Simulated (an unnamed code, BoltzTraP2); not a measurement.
**AgI: band edges, effective masses and transport**

Wanted: the gap, valleys, effective masses and constant-relaxation-time transport of AgI.

Program: the unnamed code. Level of theory: DFT LDA, scalar-relativistic, plane waves, PAW. Results are calculated unless marked as measured.

## Step 1: The structure

The structure is tetragonal, space group I-4m2 (No. 119). Conventional cell: a = 4.789 Å, b = 4.789 Å, c = 6.390 Å, α = 90.00°, β = 90.00°, γ = 90.00°. Nearest to Ag lie 4 I at 2.88 Å. I has 4 Ag at 2.88 Å nearest. Farther neighbours and most contacts between anions are not listed.

## Step 2: A first look on a coarse mesh

A cheap first run: it tells metal from semiconductor and sets the mesh and the occupations of what follows.

Contents of input.yaml:

```yaml
crystal:
  lattice:
    - [-2.39458, 2.39458, 3.194773]
    - [2.39458, -2.39458, 3.194773]
    - [2.39458, 2.39458, -3.194773]
  atoms:
    - { symbol: Ag, position: [0.25, 0.75, 0.5] }
    - { symbol: I, position: [0.0, 0.0, 0.0] }
kpoints:
  mp_grid: { grid: [6, 6, 6] }
hamiltonian:
  xc: lda
scf:
  occupations: { method: gaussian, width: 0.1 }
output:
  forces: true
  stress: true
  eigenvalues: true
```

The run is started by

```console
dft run input.yaml --threads 2 --pin off --max-ram 5120MiB --backend cpu --events-out ev --progress --plain --runs-dir out
```

Numbers of over 12 decimals in the logs are rounded to 6 here.

The program printed:

```text
Engine: dft, aarch64-unknown-linux-gnu
Pseudopotentials: kind: paw
Pseudopotential: Ag, paw, valence charge 19, recommended cutoff 420 eV (normal), Ag.paw
Pseudopotential: I, paw, valence charge 17, recommended cutoff 420 eV (normal), I.paw
Functional definition: SPW92
  exchange = slater_x
  correlation = pw_c
Crystal: 2 atoms, lattice volume = 73.275 Å³
Basis set: ecut = 420 eV, 1415 PW (Γ)
Bands: 22, of which v1, the nominal top of the filled ones, is band 18 counted from 1 (17 counted from 0)
Symmetry: 8 space group operations
Space group: I-4m2 (ITA 119), of the structure as read, at distance tolerance 4.2e-5 Å
k-points: 30 of 216 (time reversal used)
Non-local potential: Ag, projectors of the file, l = 0: 3, l = 1: 2, l = 2: 2, l = 3: 1
Non-local potential: I, projectors of the file, l = 0: 2, l = 1: 2, l = 2: 2, l = 3: 2
PAW form: soft (Blöchl's): semilocal exchange-correlation on the pseudo side does not see the compensation charge
PAW frozen core: Ag, regenerated for the run's functional, and the local potential with it (the file was generated under x = pbe(κ = 0.804, μ = 0.219515), c = pbe(β = 0.066725))
PAW frozen core: I, regenerated for the run's functional, and the local potential with it (the file was generated under x = pbe(κ = 0.804, μ = 0.219515), c = pbe(β = 0.066725))
PAW one-centre angular grid: Ag, 590 points (default); XC on 64 Gauss nodes
PAW one-centre angular grid: I, 590 points (default); XC on 64 Gauss nodes
Initial density: superposition of atomic densities (neutral atoms: chi_scale 0, normalization atom), corrected by the library's trained network
Initial wavefunctions: pseudopotential atomic-orbital guess
Functional: x = slater, c = lda
SCF iter   1: F=—  HF=-14814.179523 eV  |F-HF|=—  |Δ(HF+E_count)|=         —  Δρ=7.28e-3  dr2=3.17e-2  ethr=1.77e-3  ⟨swp⟩=6.4  Hψ=3181  notcnv=0
preconditioner: auto → none  [insulator: Δε(μ)=0.922 eV  Ē_g=9.148 eV  σ=0.100 eV  W_gap=1.00  n_scr=14 (ndim 8)  ℏωp=18.4 eV  f_vac=0.244  D(μ)=0.00/eV (n_scr^D=0)  ε∞_Penn≈5.0]
SCF iter   2: F=—  HF=-14814.171623 eV  |F-HF|=—  |Δ(HF+E_count)|=   7.90e-3  Δρ=3.47e-3  dr2=5.61e-3  ethr=8.79e-5  ⟨swp⟩=2.0  Hψ=1462  notcnv=0
SCF iter   3: F=—  HF=-14814.170272 eV  |F-HF|=—  |Δ(HF+E_count)|=   1.35e-3  Δρ=1.56e-3  dr2=8.88e-4  ethr=1.56e-5  ⟨swp⟩=2.2  Hψ=1153  notcnv=0
SCF iter   4: F=—  HF=-14814.170140 eV  |F-HF|=—  |Δ(HF+E_count)|=   1.32e-4  Δρ=5.44e-4  dr2=1.12e-4  ethr=2.47e-6  ⟨swp⟩=2.0  Hψ=820  notcnv=0
SCF iter   5: F=—  HF=-14814.170119 eV  |F-HF|=—  |Δ(HF+E_count)|=   2.19e-5  Δρ=6.31e-5  dr2=1.77e-6  ethr=3.12e-7  ⟨swp⟩=2.4  Hψ=1024  notcnv=0
SCF iter   6: F=—  HF=-14814.170130 eV  |F-HF|=—  |Δ(HF+E_count)|=   1.18e-5  Δρ=8.48e-6  dr2=3.21e-8  ethr=2.78e-10  ⟨swp⟩=5.4  Hψ=3406  notcnv=0
SCF iter   7: F=-14814.170130 eV  HF=-14814.170130 eV  |F-HF|=8.29e-10  |Δ(HF+E_count)|=   3.74e-9  Δρ=1.43e-6  dr2=1.26e-9  ethr=8.92e-11  ⟨swp⟩=2.0  Hψ=2250  notcnv=0
SCF 1 converged in 7 iterations: F = -14814.170130 eV  dr2 = 1.26e-9
  greatest PAW one-centre occupation: 1.002 electrons in one spin orbital (limit 2), on the Ag atom at site 0 (counted from 0), in its partial waves of l = 0
SCF converged after 7 iterations
Free energy (F): -14814.170130 eV
Harris-Foulkes:  -14814.170130 eV  (|F-HF|=8.29e-10)
Internal energy: -14814.170130 eV  (E = F + TS)
E sigma→0 (E₀):  -14814.170130 eV
Fermi energy:    6.062291 eV
--- Per-component energies (eV) ---
  E_band       = -816.448334
  E_kinetic    = 716.591905
  E_local      = -5662.097986  (includes V_loc(G=0)·N_el)
  E_nonlocal   = 3.576004
  E_hartree    = 2661.332189
  E_xc         = -308.493469
  E_vxc        = -360.049422  (∫ρ·V_xc dr)
  E_paw        = -8432.982144  (= ΣΔE_a)
  E_vpaw       = -837.136023  (= ΣTr[D̂ρ^β])
  E_aug_tail   = 0.000290  (compensation charges beyond the density's cutoff)
  E_ewald      = -3793.602941
  E_core_change = 1.506023  (= ΣΔE_core)
  E_smearing   = -0.000000  (= −TS)
  E_closure    = 0.000000  (closes the sum)
  Σ components = -14814.170130   (vs F -14814.170130, Δ=0.00e0)
--- Forces (eV/Å), atoms counted from 1 ---
  atom   1  Ag    -0.00000000    -0.00000000    -0.00000000
  atom   2  I      0.00000000     0.00000000     0.00000000
  max |Σ_I F_I| component: 1.39e-17 eV/Å
--- Stress (GPa, compression-positive) ---
       -4.167906      -0.000000       0.000000
       -0.000000      -4.167906       0.000000
        0.000000       0.000000      -3.508164
  P = ⅓ Tr σ = -3.9480 GPa (-39.480 kbar)
--- Band table (eV; the first three rows and the last of 30) ---
  k-point 0: bands = [... 14 lower, 2.7093, 5.4743, 5.4743, 5.5607, 6.5639, 11.2677, 11.2677, 11.3307]
  k-point 1: bands = [... 14 lower, 2.7171, 4.5565, 5.0361, 5.1785, 7.8133, 10.4016, 11.8147, 12.0593]
  k-point 2: bands = [... 14 lower, 2.7490, 3.5981, 4.2533, 4.4421, 9.0615, 9.5189, 12.7172, 13.1802]
  k-point 29: bands = [... 14 lower, 2.8164, 3.2177, 3.8584, 3.8584, 8.9729, 9.0184, 13.8261, 14.6998]
```

Elapsed: 2.8 s, on 2 threads of Arm Neoverse V2, shared host; peak memory 0.35 GiB.

In the SCF lines HF is the Harris–Foulkes energy and dr2 the Hartree energy of the density residual, in eV; the loop may stop once dr2 is under the threshold and the program's other checks hold. Hψ counts applications of the Hamiltonian.

This step gave:

```
free energy                         : -14814.1701 eV
pressure                            : -3.948 GPa
energy per atom                     : -7407.0851 eV
volume per atom                     : 36.64 Å³
VBM k                               : 0, 0, 0
CBM k                               : 0, 0, 0
gap on the ground-state mesh        : 1.003 eV
direct gap on the ground-state mesh : 1.003 eV
```

The cell starts stretched (-3.9 GPa), and the mesh shows a gap of 1.00 eV.

## Step 3: Relaxing the structure

Band edges move by tens of meV for each per cent of volume, so cell and ions are relaxed before anything is read from the bands.

input.yaml, the sections that differ from step 2:

```yaml
kpoints:
  mp_grid: { grid: [8, 8, 8] }
scf:
  occupations: { method: gaussian, width: 0.02 }
relax:
  adjacent_minimum: "off"
  f_tol: 0.005
  max_steps: 80
  cell: { stress_tol: 0.05 }
# crystal, hamiltonian, output: as in step 2
```

The program printed:

```text
[...]
Crystal: 2 atoms, lattice volume = 73.275 Å³
Basis set: ecut = 420 eV, 1415 PW (Γ)
Bands: 22, of which v1, the nominal top of the filled ones, is band 18 counted from 1 (17 counted from 0)
Symmetry: 8 space group operations
[...]
k-points: 59 of 512 (time reversal used)
[...]
SCF iter   1: F=—  HF=-14814.180727 eV  |F-HF|=—  |Δ(HF+E_count)|=         —  Δρ=7.30e-3  dr2=3.19e-2  ethr=1.77e-3  ⟨swp⟩=6.4  Hψ=6365  notcnv=0
[...]
SCF iter   7: F=-14814.171228 eV  HF=-14814.171228 eV  |F-HF|=7.40e-10  |Δ(HF+E_count)|=   4.52e-9  Δρ=1.38e-6  dr2=1.16e-9  ethr=9.32e-11  ⟨swp⟩=2.0  Hψ=4431  notcnv=0
SCF 1 converged in 7 iterations: F = -14814.171228 eV  dr2 = 1.16e-9
[...]
relax step   1: F+E_penalty+E_count = -14814.17122802 eV  Δ(F+E_penalty+E_count) = +0.000e0 eV  max|allowed force component| = 1.561e-17 eV/Å  Δτ_max = 0.0000 Å  P = -3.957 GPa  Ω = 73.275 Å³  (7 SCF iters, dr2 threshold 1.00e-7 eV, accepted)
Crystal: 2 atoms, lattice volume = 63.686 Å³
Basis set: ecut = 420 eV, 1235 PW (Γ)
[...]
iter 1 solved again at ethr=3.41e-5 eV; its pass at ethr=3.10e-3 eV (dr2=1.23e-2 eV) is discarded
[...]
SCF iter   6: F=-14814.308234 eV  HF=-14814.308234 eV  |F-HF|=7.61e-9  |Δ(HF+E_count)|=   1.13e-7  Δρ=8.26e-6  dr2=2.09e-8  ethr=5.56e-10  ⟨swp⟩=7.0  Hψ=5912  notcnv=0
SCF 2 converged in 6 iterations: F = -14814.308234 eV  dr2 = 2.09e-8
relax step   2: F+E_penalty+E_count = -14814.30823374 eV  Δ(F+E_penalty+E_count) = -1.370e-1 eV  max|allowed force component| = 1.908e-17 eV/Å  Δτ_max = 0.0000 Å  P = +0.132 GPa  Ω = 63.686 Å³  energy of the carried Pulay correction = +1.487e-3 eV  (6 SCF iters, dr2 threshold 2.00e-7 eV, accepted)
Crystal: 2 atoms, lattice volume = 63.949 Å³
[...]
SCF iter   4: F=-14814.308863 eV  HF=-14814.308863 eV  |F-HF|=5.67e-8  |Δ(HF+E_count)|=   1.59e-8  Δρ=1.10e-5  dr2=6.82e-8  ethr=5.56e-10  ⟨swp⟩=5.0  Hψ=4553  notcnv=0
SCF 3 converged in 4 iterations: F = -14814.308863 eV  dr2 = 6.82e-8
relax step   3: F+E_penalty+E_count = -14814.30886288 eV  Δ(F+E_penalty+E_count) = -6.291e-4 eV  max|allowed force component| = 1.561e-17 eV/Å  Δτ_max = 0.0000 Å  P = -0.028 GPa  Ω = 63.949 Å³  energy of the carried Pulay correction = +1.444e-3 eV  (4 SCF iters, dr2 threshold 2.00e-7 eV, accepted)
[...]
relax step   4: F+E_penalty+E_count = -14814.31015503 eV  Δ(F+E_penalty+E_count) = -1.292e-3 eV  max|allowed force component| = 2.255e-17 eV/Å  Δτ_max = 0.0000 Å  P = -0.131 GPa  Ω = 64.156 Å³  energy of the carried Pulay correction = +1.411e-3 eV  (5 SCF iters, dr2 threshold 6.77e-8 eV, accepted)
[...]
relax step   5: F+E_penalty+E_count = -14814.31042397 eV  Δ(F+E_penalty+E_count) = -2.689e-4 eV  max|allowed force component| = 2.429e-17 eV/Å  Δτ_max = 0.0000 Å  P = -0.008 GPa  Ω = 63.970 Å³  energy of the carried Pulay correction = +1.442e-3 eV  (4 SCF iters, dr2 threshold 6.79e-8 eV, accepted)
[...]
relax step   6: F+E_penalty+E_count = -14814.31044371 eV  Δ(F+E_penalty+E_count) = -1.974e-5 eV  max|allowed force component| = 2.082e-17 eV/Å  Δτ_max = 0.0000 Å  P = +0.000 GPa  Ω = 63.958 Å³  energy of the carried Pulay correction = +1.445e-3 eV  (6 SCF iters, accepted)
[...]
SCF iter   6: F=-14814.308958 eV  HF=-14814.308958 eV  |F-HF|=3.64e-12  |Δ(HF+E_count)|=  1.20e-10  Δρ=1.55e-7  dr2=4.70e-12  ethr=1.00e-12  ⟨swp⟩=5.9  Hψ=7513  notcnv=0
SCF 7 converged in 6 iterations: F = -14814.308958 eV  dr2 = 4.70e-12
relax step   7: F+E_penalty+E_count = -14814.30895800 eV  Δ(F+E_penalty+E_count) = +1.486e-3 eV  max|allowed force component| = 2.082e-17 eV/Å  Δτ_max = 0.0000 Å  P = -0.003 GPa  Ω = 63.958 Å³  stress off target by 6.12e-3 GPa  SCF on the basis re-selected at this cell (its energy is not comparable with the rows above)  (6 SCF iters)
basis re-selected at this cell: Δ(F+E_penalty+E_count) = +1.486e-3 eV, ΔP = -0.004 GPa vs the last step (what re-selecting the basis moved, of the pressure what is left beyond the Pulay correction that the steps carried, after the strain that the cell walked since its last selection, with what the two solves' SCF thresholds leave and, on support functions, any second-order correction that the steps lacked; it is no measure of the basis error at this ecutwfc). The dense FFT grid was sized anew with the basis: this SCF ran on 30×30×30 points, the steps before it on 32×32×32, so part of this shift can come from that change (see relax.cell in the input reference). [rest of the remark cut]
SCF converged after 6 iterations
Free energy (F): -14814.308958 eV
[...]
Internal energy: -14814.308958 eV  (E = F + TS)
E sigma→0 (E₀):  -14814.308958 eV
Fermi energy:    8.065841 eV
[...]
--- Stress (GPa, compression-positive) ---
       -0.006122      -0.000000       0.000000
       -0.000000      -0.006122       0.000000
        0.000000       0.000000       0.002666
  P = ⅓ Tr σ = -0.0032 GPa (-0.032 kbar)
--- Band table (eV; the first three rows and the last of 59) ---
  k-point 0: bands = [... 14 lower, 4.1124, 7.5354, 7.5354, 7.5378, 8.5939, 13.0756, 13.0756, 13.0775]
  k-point 1: bands = [... 14 lower, 4.1269, 6.7832, 7.1982, 7.2014, 9.5776, 12.4148, 13.5321, 13.5360]
  k-point 2: bands = [... 14 lower, 4.1627, 5.8729, 6.4720, 6.4763, 10.7981, 11.5337, 14.6662, 14.6761]
  k-point 58: bands = [... 14 lower, 4.2430, 4.6170, 5.4868, 5.4868, 10.7631, 11.1953, 16.0340, 17.2649]
--- Relaxed structure (6 steps of the walk, 6 accepted, 1 SCFs on fresh bases) ---
  F+E_penalty+E_count = -14814.30895800 eV   max|allowed force component| = 2.082e-17 eV/Å   (the final SCF, on the basis selected at the relaxed cell)
  cell:  # Å, volume = 63.9577 Å³
    - [-2.245303, 2.245303, 3.171635]
    - [2.245303, -2.245303, 3.171635]
    - [2.245303, 2.245303, -3.171635]
  atoms:
    - { symbol: Ag, position: [0.25, 0.75, 0.500000] }
    - { symbol: I, position: [0, 0, 0] }
```

The job ended after 32 s (2 threads; peak memory 0.43 GiB; 64 s of CPU time).

Relaxation path:

```tsv
step	energy less that of the first step (eV)	largest force component (eV/Å)	pressure (GPa)	volume (Å³)
1	0.0000	0.0000	-3.96	73.28
2	-0.1370	0.0000	0.13	63.69
3	-0.1376	0.0000	-0.03	63.95
4	-0.1389	0.0000	-0.13	64.16
5	-0.1392	0.0000	-0.01	63.97
6	-0.1392	0.0000	0.00	63.96
7*	-0.1377	0.0000	0.00	63.96
```

Relaxation steps marked * repeat the geometry before them on a plane-wave basis chosen anew for their cell, so energy and pressure can jump there.

Forces are held to the 8 operations that the run works with; a distortion that breaks them can't arise in this run.

```tsv
conventional cell, symmetrised	before	after	change
a (Å)	4.789	4.491	-6.2 %
b (Å)	4.789	4.491	-6.2 %
c (Å)	6.390	6.343	-0.7 %
volume (Å³/atom)	36.64	31.98	-12.7 %
```

Final coordinates:

```xyz
2
Lattice="-2.2453 2.2453 3.1716 2.2453 -2.2453 3.1716 2.2453 2.2453 -3.1716" Properties=species:S:1:pos:R:3 pbc="T T T"
Ag    2.2453    0.0000    1.5858
I     0.0000    0.0000    0.0000
```

This step gave:

```yaml
free_energy: -14814.3090 eV
pressure: -0.003193 GPa
energy_per_atom: -7407.1545 eV
volume_per_atom: 31.98 Å³
gap_on_the_ground_state_mesh: 1.056 eV
direct_gap_on_the_ground_state_mesh: 1.056 eV
```

The relaxation ends with a pressure of 0.00 GPa.

## Step 4: Relaxing the structure

This relaxation starts from the cell in which the run before ended, with a plane-wave basis chosen for that cell.

input.yaml, the sections that differ from step 3:

```yaml
crystal:
  lattice:
    - [-2.2453025897, 2.2453025897, 3.1716346737]
    - [2.2453025897, -2.2453025897, 3.1716346737]
    - [2.2453025897, 2.2453025897, -3.1716346737]
  atoms:
    - { symbol: Ag, position: [0.25, 0.75, 0.5] }
    - { symbol: I, position: [0.0, 0.0, 0.0] }
# kpoints, hamiltonian, scf, output, relax: as in step 3
```

The program printed:

```text
[...]
Crystal: 2 atoms, lattice volume = 63.958 Å³
Basis set: ecut = 420 eV, 1243 PW (Γ)
Bands: 22, of which v1, the nominal top of the filled ones, is band 18 counted from 1 (17 counted from 0)
Symmetry: 8 space group operations
[...]
k-points: 59 of 512 (time reversal used)
[...]
k-point 58: bands = [... 14 lower, 4.2430, 4.6170, 5.4868, 5.4868, 10.7631, 11.1953, 16.0340, 17.2649]
--- Relaxed structure (1 steps of the walk, 1 accepted, 1 SCFs on fresh bases) ---
[...]
cell:  # Å, volume = 63.9577 Å³
    - [-2.2453025897, 2.2453025897, 3.1716346737]
    - [2.2453025897, -2.2453025897, 3.1716346737]
    - [2.2453025897, 2.2453025897, -3.1716346737]
  atoms:
    - { symbol: Ag, position: [0.250000, 0.750000, 0.500000] }
    - { symbol: I, position: [0.0, 0.0, 0.0] }
[key lines of the parts left out:]
SCF converged after 5 iterations
Free energy (F): -14814.308958 eV
Fermi energy:    8.065841 eV
P = ⅓ Tr σ = -0.0032 GPa (-0.032 kbar)
```

Wall time 8.1 s (2 threads); peak memory 0.4 GiB.

Little changed from the start: no atom moved by 0.005 Å and no cell edge by 0.1 %.

Numbers from this step:

```yaml
pressure: -0.003190 GPa
```

## Step 5: Tight relaxation

The runs that follow take small differences, which need a base closer to rest than an ordinary relaxation gives.

input.yaml, the sections that differ from step 4:

```yaml
scf:
  occupations: { method: fixed }
relax:
  adjacent_minimum: "off"
  f_tol: 0.001
  max_steps: 60
  cell: { stress_tol: 0.01 }
# crystal, kpoints, hamiltonian, output: as in step 4
```

The program printed:

```text
[...]
Crystal: 2 atoms, lattice volume = 63.958 Å³
Basis set: ecut = 420 eV, 1243 PW (Γ)
Bands: 22, of which v1, the nominal top of the filled ones, is band 18 counted from 1 (17 counted from 0)
Symmetry: 8 space group operations
[...]
k-points: 59 of 512 (time reversal used)
[...]
k-point 58: bands = [... 14 lower, 4.2430, 4.6170, 5.4868, 5.4868, 10.7631, 11.1953, 16.0340, 17.2649]
--- Relaxed structure (1 steps of the walk, 1 accepted, 1 SCFs on fresh bases) ---
[...]
cell:  # Å, volume = 63.9577 Å³
    - [-2.2453025897, 2.2453025897, 3.1716346737]
    - [2.2453025897, -2.2453025897, 3.1716346737]
    - [2.2453025897, 2.2453025897, -3.1716346737]
  atoms:
    - { symbol: Ag, position: [0.250000, 0.750000, 0.500000] }
    - { symbol: I, position: [0.0, 0.0, 0.0] }
[key lines of the parts left out:]
SCF converged after 7 iterations
Free energy (F): -14814.308958 eV
Fermi energy:    7.537807 eV
P = ⅓ Tr σ = -0.0032 GPa (-0.032 kbar)
```

It took 8.4 s on 2 threads; peak memory 0.39 GiB.

Little changed from the start: no atom moved by 0.005 Å and no cell edge by 0.1 %.

This step gave:

```
pressure : -0.003192 GPa
```

[end of part 1 of 3]

[Launcher and loader lines and one remark on files are left out of these logs.]

[Logs are printed without paths, hosts, clocks, repeated set-up lines and the standing remarks that a program may print on its own settings, such as how far it seeks lower states.]

[Hosts, paths, dates, database ids (printed as entryN), source tags and the programs' standing remarks are cut or masked in the printed files.]
